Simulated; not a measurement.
# Charge state +1 of In_Si in SiO2 (P3_121), part 2 of 2

How does the lattice of SiO2 (P3_121) respond to In_Si at charge +1, and which states lie at the filling edge? The model is a cell of 72 host atoms with 1 Si taken out and 1 In put in.

Plane-wave PAW DFT, r2SCAN; relaxation and single points of a defect supercell at fixed charge in a uniform background.

So far: Starting point; Geometry, r2SCAN.

### Step 3. Single point on the relaxed structure

Level of this step: plane-wave PAW DFT, r2SCAN; single point of a charged defect supercell on the structure relaxed with r2SCAN; PAW set soft_1.

The relaxed structure is kept and the sampling changed to a 2×2×2 shifted mesh. This run also reports how far each state near the gap is spread, and the spin density at the nuclei.

The sampling is now a 2×2×2 shifted mesh.

Input file qp1_M2.point/input.yaml:

```yaml
crystal:
  checkpoint: "../qp1_M2.relax.run"
  host: checkpoint
total_charge: 1
basis:
  ecutwfc: 500
  xc_grid: 2
hamiltonian:
  xc: r2scan
  pseudopotentials: { kind: paw, paw: { folder: soft_1 } }
kpoints:
  mp_grid: { grid: [2, 2, 2], shift: [0.5, 0.5, 0.5] }
magnetization:
  spin_polarized: true
  initial_magnetization: 2
  spin_locking: { lock_magnetization: hard }
scf:
  occupations: { method: fermi_dirac, width: 0.01 }
  max_iter: 100
output:
  forces: true
  eigenvalues: true
  charged_corrections:
    epsilon: [2.49, 2.49, 2.52]
    static_epsilon: [4.64, 4.64, 4.86]
    defect_position: [0.265514, 0.265514, 0.5]
  eigenstates: { localisation: true }
  populations: true
  efg: {}
checkpoint:
  read: "../qp1_M2.relax.run"
  write: "../qp1_M2.point.run"
  compress: false
  write_wavefunctions: false
  write_every: 100000
```

Launch:

```console
> dft run input.yaml --threads 4 --pin off --max-ram 15073MiB --backend cpu --events-out ev --progress --plain --runs-dir out
```

Numbers of over 12 decimals in the logs are rounded to 6 here.

The program printed:

```text
[...]
crystal.checkpoint: the structure is that of <dir>, a `relax` run, at its step 12: its result, under r2scan at a charge of 1 e; 72 atoms read, 0 with a starting moment; crystal.structure_sha256 for this input is
In: output.efg is read without spin–orbit coupling, which moves field gradients at and beside such atoms by some per cent and up to a factor of two; PAW files take it under magnetization.noncollinear and magnetization.spin_orbit
[...]
Crystal: 72 atoms, lattice volume = 908.797 Å³
Basis set: ecut = 500 eV, 23025 PW (Γ), exchange–correlation on 144×144×160 points (8 copies of the dense FFT grid, shifted against one another)
Bands: 269, of which v1, the nominal top of the filled ones, is band 196 counted from 1 (195 counted from 0)
Symmetry: 1 space group operations
[...]
k-points: 4 of 8 (time reversal used)
[...]
Stability of the state it starts from, as read at its close in the collinear treatment: not read, because the mixer in use, unlike msr1, does not test its closes by its own steps (another_mixer); its run was given moments
Starting moments: Σ|m| = 2 μB on 72 of 72 sites; this step starts from the density that it was given
[...]
SCF iter  17: F=-47689.761373 eV  HF=-47689.761373 eV  |F-HF|=7.86e-10  |Δ(HF+E_count)|=   1.31e-9  Δρ=6.96e-7 (↑4.15e-7 ↓6.96e-7)  dr2=8.93e-9  dr2_τ=1.41e-10  dr2_m=7.54e-10  M=2.000 μB ∫|m|=2.306 μB  ethr=6.62e-12  ⟨swp⟩=3.0  Hψ=3841  notcnv=0
SCF 1 converged in 17 iterations: F = -47689.761373 eV  dr2 = 8.93e-9
[...]
this state was not tested for a lower state beside it, because the mixer in use, unlike msr1, does not test its closes by its own steps (another_mixer; see scf.mixing.algorithm and scf.lower_state_search)
SCF converged after 17 iterations
Magnetization: 2.0000 μB (197.0000 up, 195.0000 down)
Absolute magnetization: 2.3075 μB (∫|ρ↑−ρ↓|, with the PAW one-centre terms)
[...]
Per-site moments (μB) at R_I (Å): [(-0.00046661, 0.667288), (-0.00210847, 0.660577), (-0.00026574, 0.663718), [... 69 left out ...]
Free energy (F): -47689.761373 eV
[...]
Internal energy: -47689.753256 eV  (E = F + TS)
E sigma→0 (E₀):  -47689.757315 eV
Entropy (-TS):   -0.008117 eV (-0.113 meV/atom)
Fermi energy:    2.351096 (↑ 5.137262, ↓ 2.351096) eV
[...]
--- Forces (eV/Å), atoms counted from 1 ---
  atom   1  Si    -0.00819992     0.00369032    -0.01223707
  atom   2  Si    -0.03313397     0.00664533     0.01874563
  [... 1 atom left out ...]
  atom   4  O      0.01353044    -0.02116182    -0.01773283
  [... 4 atoms left out ...]
  atom   9  O      0.03644914    -0.02706785     0.01075939
  atom  10  In     0.01370595    -0.01657707    -0.00523577
  [... 1 atom left out ...]
  atom  12  Si     0.00565497     0.00214586    -0.01558645
  [... 1 atom left out ...]
  atom  14  O     -0.02886221     0.02188842     0.00333633
  [... 1 atom left out ...]
  atom  16  O     -0.00499504    -0.01016565     0.01066575
  [... 13 atoms left out ...]
  atom  30  Si     0.01801684    -0.00795782    -0.00693139
  [... 1 atom left out ...]
  atom  32  O      0.00066859    -0.00833537     0.00149318
  [... 5 atoms left out ...]
  atom  38  Si    -0.05420894     0.03113971    -0.00180595
  [... 34 atoms left out ...]
  max |Σ_I F_I| component: 3.24e-3 eV/Å
--- PAW observables at the nuclei: V_zz in 10²¹ V/m², potentials from the cell's mean, atoms counted from 1 ---
  [... 2 lines on atoms farther from the defect left out ...]
  atom   2  Si V_zz =    -1.145973   η = 0.2449   by run symmetry: allowed
            electrostatic potential = -1354.579013 V   contact ρ = 12845.692743 e/Å³   contact ρ_s (e/Å³): all electrons -0.135441, valence -0.131603
  [... 2 lines on atoms farther from the defect left out ...]
  atom   4  O  V_zz =    +7.294474   η = 0.9397   by run symmetry: allowed
[...]
atom   9  O  V_zz =    -6.885037   η = 0.4163   by run symmetry: allowed
[...]
atom  10  In V_zz =    +5.019650   η = 0.6787   by run symmetry: allowed
[...]
atom  12  Si V_zz =    -1.124835   η = 0.2364   by run symmetry: allowed
[...]
atom  14  O  V_zz =    -6.468536   η = 0.3491   by run symmetry: allowed
[...]
atom  16  O  V_zz =    +7.344633   η = 0.9410   by run symmetry: allowed
[...]
atom  30  Si V_zz =    -1.351211   η = 0.3918   by run symmetry: allowed
[...]
atom  32  O  V_zz =    +8.121000   η = 0.1912   by run symmetry: allowed
[...]
atom  38  Si V_zz =    -1.386775   η = 0.4601   by run symmetry: allowed
[...]
F Makov-Payne    = n/a  (the rows are of the electrons' constant alone; dft place-levels tells what screens the charge)
[...]
--- Band table (eV; the first three rows and the last of 8) ---
[...]
[... further k-points left out ...]
--- Löwdin populations: 72 sites ---
  site symbol       q [e]    m [muB]
     0     Si      2.1894    -0.0038
     1     Si      2.2149    -0.0156
  [... 1 atom left out ...]
     3      O      6.6809     0.2975
  [... 4 atoms left out ...]
     8      O      6.6564     0.3485
     9     In     11.5800    -0.0384
  [... 1 atom left out ...]
    11     Si      2.2148    -0.0156
  [... 1 atom left out ...]
    13      O      6.6653     0.3282
  [... 1 atom left out ...]
    15      O      6.6801     0.2993
  [... 13 atoms left out ...]
    29     Si      2.2119    -0.0204
  [... 1 atom left out ...]
    31      O      6.7685     0.0409
  [... 5 atoms left out ...]
    37     Si      2.2110    -0.0215
  [... 34 atoms left out ...]
  spilling = 0.012984 (of n_electrons = 392.000000)
```

The job ended after 5.4 min (4 threads of Intel Xeon Platinum 8375C at 2.90GHz (Ice Lake), shared host; peak memory 6.4 GiB; 19 min of CPU time).

Under r2SCAN at a 2×2×2 shifted mesh the largest force component on this structure is 0.05 eV/Å.

From eigenstates.tsv, first k-point; energies on the run's zero. The participation number counts the atoms that a state is spread over, of 72; bands count from 0.

```csv
spin,band,energy (eV),occupation,participation,largest share on,share
down,189,2.055,1.00,31.8,O72,0.07
down,190,2.077,1.00,38.8,O68,0.05
down,191,2.102,1.00,32.6,O63,0.07
down,192,2.149,1.00,25.8,O58,0.10
down,193,2.211,1.00,25.7,O4,0.11
down,194,2.330,0.89,9.3,O14,0.26
down,195,2.372,0.11,6.8,O9,0.32
down,196,2.422,0.00,8.7,O16,0.23
down,197,8.325,0.00,6.2,In10,0.34
down,198,9.839,0.00,62.8,O67,0.03
down,199,10.291,0.00,54.1,O32,0.03
up,191,1.992,1.00,35.8,O13,0.05
up,192,2.035,1.00,27.3,O59,0.09
up,193,2.055,1.00,26.8,O31,0.09
up,194,2.086,1.00,33.4,O68,0.07
up,195,2.126,1.00,24.6,O68,0.09
up,196,2.152,1.00,28.7,O63,0.09
up,197,8.190,0.00,5.9,In10,0.35
up,198,9.814,0.00,63.3,O67,0.03
up,199,10.255,0.00,53.0,O32,0.04
up,200,10.428,0.00,50.3,O5,0.04
up,201,10.768,0.00,52.3,O67,0.04
```

Valence electrons by atom (Löwdin), nearest atoms first, with the excess over far atoms of the same element, which can also hold differences between inequivalent host sites (the log counts sites from 0):

```csv
atom,distance from the centre (Å),electrons,excess
In10,0.22,11.580,-
O16,1.88,6.680,-0.101
O4,1.89,6.681,-0.100
O9,2.13,6.656,-0.125
O14,2.14,6.665,-0.116
Si12,3.14,2.215,0.023
Si2,3.15,2.215,0.023
Si30,3.33,2.212,0.020
```

The largest moments in the atoms' spheres: O9 0.25, O14 0.24, O16 0.22, O4 0.22, O42 0.10, O35 0.09 μB.

Contact couplings A = (2/3) μ0 ge μB gN μN ρs / (2S h), for each element's most abundant magnetic isotope:

```csv
atom,isotope,distance from the centre (Å),contact spin density (e/Å³),A (MHz)
In10,115In,0.22,-2.83,-206.9
O9,17O,2.13,0.294,-13.2
O14,17O,2.14,0.272,-12.2
Si38,29Si,3.33,-0.181,11.9
Si30,29Si,3.33,-0.172,11.3
O16,17O,1.88,0.224,-10.1
O4,17O,1.89,0.222,-10.0
Si2,29Si,3.15,-0.135,8.9
Si12,29Si,3.14,-0.135,8.9
O42,17O,4.19,0.115,-5.2
```

From the caveats of place-levels on the r2SCAN run of this state at a 2×2×2 shifted mesh, each cut to its opening words:

- charge +1 (2 μB): it parts from the run at its places by a charge that spreads by about 2.7 Å along one vector (1.9 Å or more is wide), by its potential at epsilon [2.49, 2.49, [...]
- charge +1 (2 μB): a band-filling correction moves a carrier to the host's band edge, which changes its energy by -0.090 eV
- charge +1 (2 μB): its displacements don't fall off away from the defect: farther atoms stand 0.087 Å off the host's places
- charge +1 (2 μB): flagged: stability check not made

### Step 4. What came out

```json
{"charge": "+1", "total moment": "2.00 μB, locked in the input", "energy gained in the first finished relaxation of this state as set up": "13.73 eV, from the randomly displaced start", "largest displacement from the ideal sites": "0.56 Å", "neighbours of In10": "O 2.00, O 2.00, O 2.01, O 2.01, Si 3.25, Si 3.26, Si 3.26, Si 3.28 Å", "move of In10 off its site": "0.22 Å", "states at the filling edge": "filled in part", "largest moment in an atom's sphere": "0.25 μB on O9; 1 other comes within a tenth of that"}
```

What this shows: At charge +1 the cell relaxes by 13.73 eV from its start (a figure that depends in part on that start) in its first finished relaxation; after the last one (r2SCAN) atoms stand up to 0.56 Å from the ideal sites. place-levels (r2SCAN) holds charge +1 at 2 μB (lowest) and 0 μB (0.18 eV over the lowest), and puts (+1/0) at 0.00 eV (with band filling) above the valence top, with a gap of 6.60 eV. The energy fell by 13.729 eV from the randomly displaced start; against the sites as typed, O14 ends farthest off, by 0.56 Å, once the mean shift is taken out. Against a neutral run at the same places, place-levels reads the difference in charge as wide (2.67 Å where it is widest against the cell, wide from 1.88 Å); the carrier so read can be that of either run. Under r2SCAN at a 2×2×2 shifted mesh, some levels at the filling edge are filled in part, under a smearing of 0.01 eV. Under r2SCAN at a 2×2×2 shifted mesh, the place-levels run that reads this state adds a band-filling term of -0.09 eV, which it does where it finds carriers beyond a band edge of the host. Under r2SCAN the spin or a carrier reads as spread out; as far as it is, those hyperfine couplings shrink as the cell grows and aren't those of a centre alone. Limits: r2SCAN makes the gap too small and tends to spread out bound carriers; spin–orbit coupling, which can matter with heavy atoms, is left out.

[Logs are printed without paths, hosts, clocks, repeated set-up lines and the standing remarks that a program may print on its own settings, such as how far it seeks lower states.]

[Hosts, paths, dates, database ids (printed as entryN), source tags and the programs' standing remarks are cut or masked in the printed files.]

[A defect's name tells the site on which it was built; relaxed atoms can leave that site.]

[For some hosts the program warned that the k-mesh of the response run may be too coarse for force constants and the static dielectric constant; such warnings are not shown here.]
